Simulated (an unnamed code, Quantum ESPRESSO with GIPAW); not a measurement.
# Cs2Se: reducing one 77Se shielding tensor by hand

A GIPAW calculation (PBEsol, plane-wave PAW, Quantum ESPRESSO with GIPAW in a patched development version; no macroscopic shape term) gives this shielding tensor, in ppm and Cartesian axes, for one Se site of Cs2Se (atom 3; bound to Cs8; site symmetry -3m):

```
   1487.68        0.00        0.00
      0.00     1487.68        0.00
      0.00        0.00     1491.60
```

The cell is the R-3m form of a database entry, atoms relaxed, static and at 0 K, with no spin-orbit coupling beside its heavy atoms.

**Task.** Find the isotropic shielding, the principal values, span and skew, and the reduced anisotropy and asymmetry.

1. The isotropic value is a third of the trace: (1487.68 + 1487.68 + 1491.60) / 3 = 1489.0 ppm.

2. Line positions depend to first order on the symmetric part alone, (σ + σᵀ)/2, which here differs from the tensor by rounding at most. Less the isotropic value it is

```
     -1.31        0.00        0.00
      0.00       -1.31        0.00
      0.00        0.00        2.61
```

3. For this traceless matrix D, let p = tr(D²)/6 = 1.707 and q = det(D)/2 = 2.231. With φ = arccos(q / p^(3/2)) / 3 = 0.00°, the eigenvalues are 2√p cos(φ + 120°·m): 2.6, -1.3 and -1.3. So σ11 = 1487.7, σ22 = 1487.7 and σ33 = 1491.6 ppm.

4. Span Ω = σ33 − σ11 = 3.9 ppm. Skew κ = 3(σ_iso − σ22)/Ω = 1.00.

5. In the Haeberlen order, zz is the value farthest from σ_iso (1491.6), yy the nearest (1487.7). The reduced anisotropy is σ_zz − σ_iso = 2.6 ppm and η = (σ_yy − σ_xx)/(σ_zz − σ_iso) = 0.00. η = 0 and κ = ±1 follow from the axis through the site.

6. From the shielding alone, a static powder pattern of a rigid site is 3.9 ppm wide, with its peak 3.9 ppm from the most shielded edge.

Wall times in the study that this comes from, which may hold more runs than are used here (PBEsol, Cs2Se, 3 atoms, k-mesh 6×6×6, cutoff 65 Ry), all on 4 MPI ranks of AMD EPYC 9R45 (Zen 5), shared host:

| program | run | wall time |
| --- | --- | --- |
| Quantum ESPRESSO's pw.x | SCF | 21 s |
| Quantum ESPRESSO's gipaw.x | NMR shieldings | 5.6 min |

Each time is that of one step. Some steps read the files of earlier runs, which need not all be listed here.

[Banner, clock, file and message-heading lines were taken out of the pw.x and gipaw.x logs.]

[Logs are printed without paths, hosts, clocks, repeated set-up lines and the standing remarks that a program may print on its own settings, such as how far it seeks lower states.]

[Hosts, paths, dates, database ids (printed as entryN), source tags and the programs' standing remarks are cut or masked in the printed files.]

[This study's Quantum ESPRESSO runs used a patched development version (8.0dev).]
